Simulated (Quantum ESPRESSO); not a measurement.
Records of electronic-structure calculations.

```
CaF2 (Fluorite): modes at Γ and the response to a field
1.0
    -2.66305    0.00000    2.66305
     0.00000    2.66305    2.66305
    -2.66305    2.66305    0.00000
Ca F
1 2
Direct
  0.00000 0.00000 0.00000
  0.75000 0.75000 0.75000
  0.25000 0.25000 0.25000
# method: DFT LDA, scalar-relativistic, plane waves, GBRV ultrasoft pseudopotentials
# program: Quantum ESPRESSO 7.5
# settings of one run: cutoff 55 Ry, 8×8×8 k-mesh, fixed occupations, response threshold 1.00e-18, field response on, q point (0, 0, 0)
# notes: These are harmonic frequencies at zero temperature: anharmonic shifts and linewidths and thermal expansion are left out.
# space group after relaxation: Fm-3m
# volume per atom: 12.6 Å³
# gap on the k-mesh: 7.36 eV
# highest optical zone-centre mode (no LO-TO term): 339.1 cm⁻¹
# lowest optical zone-centre mode: 278.7 cm⁻¹
# highest mode moved by the LO-TO term: 487.1 cm⁻¹
# mean high-frequency dielectric constant: 2.36
# largest Born charge in size (third of the trace): 2.38 e
# mean static dielectric constant: 7.22
# imaginary optical modes at the zone centre (no q mesh in this session): none
```

Measured cost of this study's runs, whether or not they are used above (LDA, CaF2, 3 atoms), on shared hosts:

| program | run | k-mesh | cutoff | hardware | runs | wall time |
| --- | --- | --- | --- | --- | --- | --- |
| Quantum ESPRESSO's pw.x | SCF | 6×6×6 | 55 Ry | 4 MPI ranks of Intel Xeon Platinum 8488C (Sapphire Rapids) | 1 | 7.1 s |
| Quantum ESPRESSO's pw.x | cell relaxation | 8×8×8 | 66 Ry | 4 MPI ranks of Intel Xeon Platinum 8488C (Sapphire Rapids) | 1 | 58 s |
| Quantum ESPRESSO's pw.x | SCF | 8×8×8 | 55 Ry | 4 MPI ranks of Intel Xeon Platinum 8488C (Sapphire Rapids) | 5 | 11 to 14 s each |
| Quantum ESPRESSO's ph.x | phonons by linear response | 8×8×8 | 55 Ry | 4 MPI ranks of Intel Xeon Platinum 8488C (Sapphire Rapids) | 5 | 100 s to 3 min each |
| Quantum ESPRESSO's dynmat.x | zone-centre modes, IR and Raman | 8×8×8 | 55 Ry | 1 thread of Intel Xeon Platinum 8488C (Sapphire Rapids) | 2 | 1.5 to 1.7 s each |

Each time is that of one step. Some steps read the files of earlier runs, which need not all be listed here.

[Host names and launcher messages were left out of these logs when they were recorded.]

[Logs are printed without paths, hosts, clocks, repeated set-up lines and the standing remarks that a program may print on its own settings, such as how far it seeks lower states.]

[Hosts, paths, dates, database ids (printed as entryN), source tags and the programs' standing remarks are cut or masked in the printed files.]
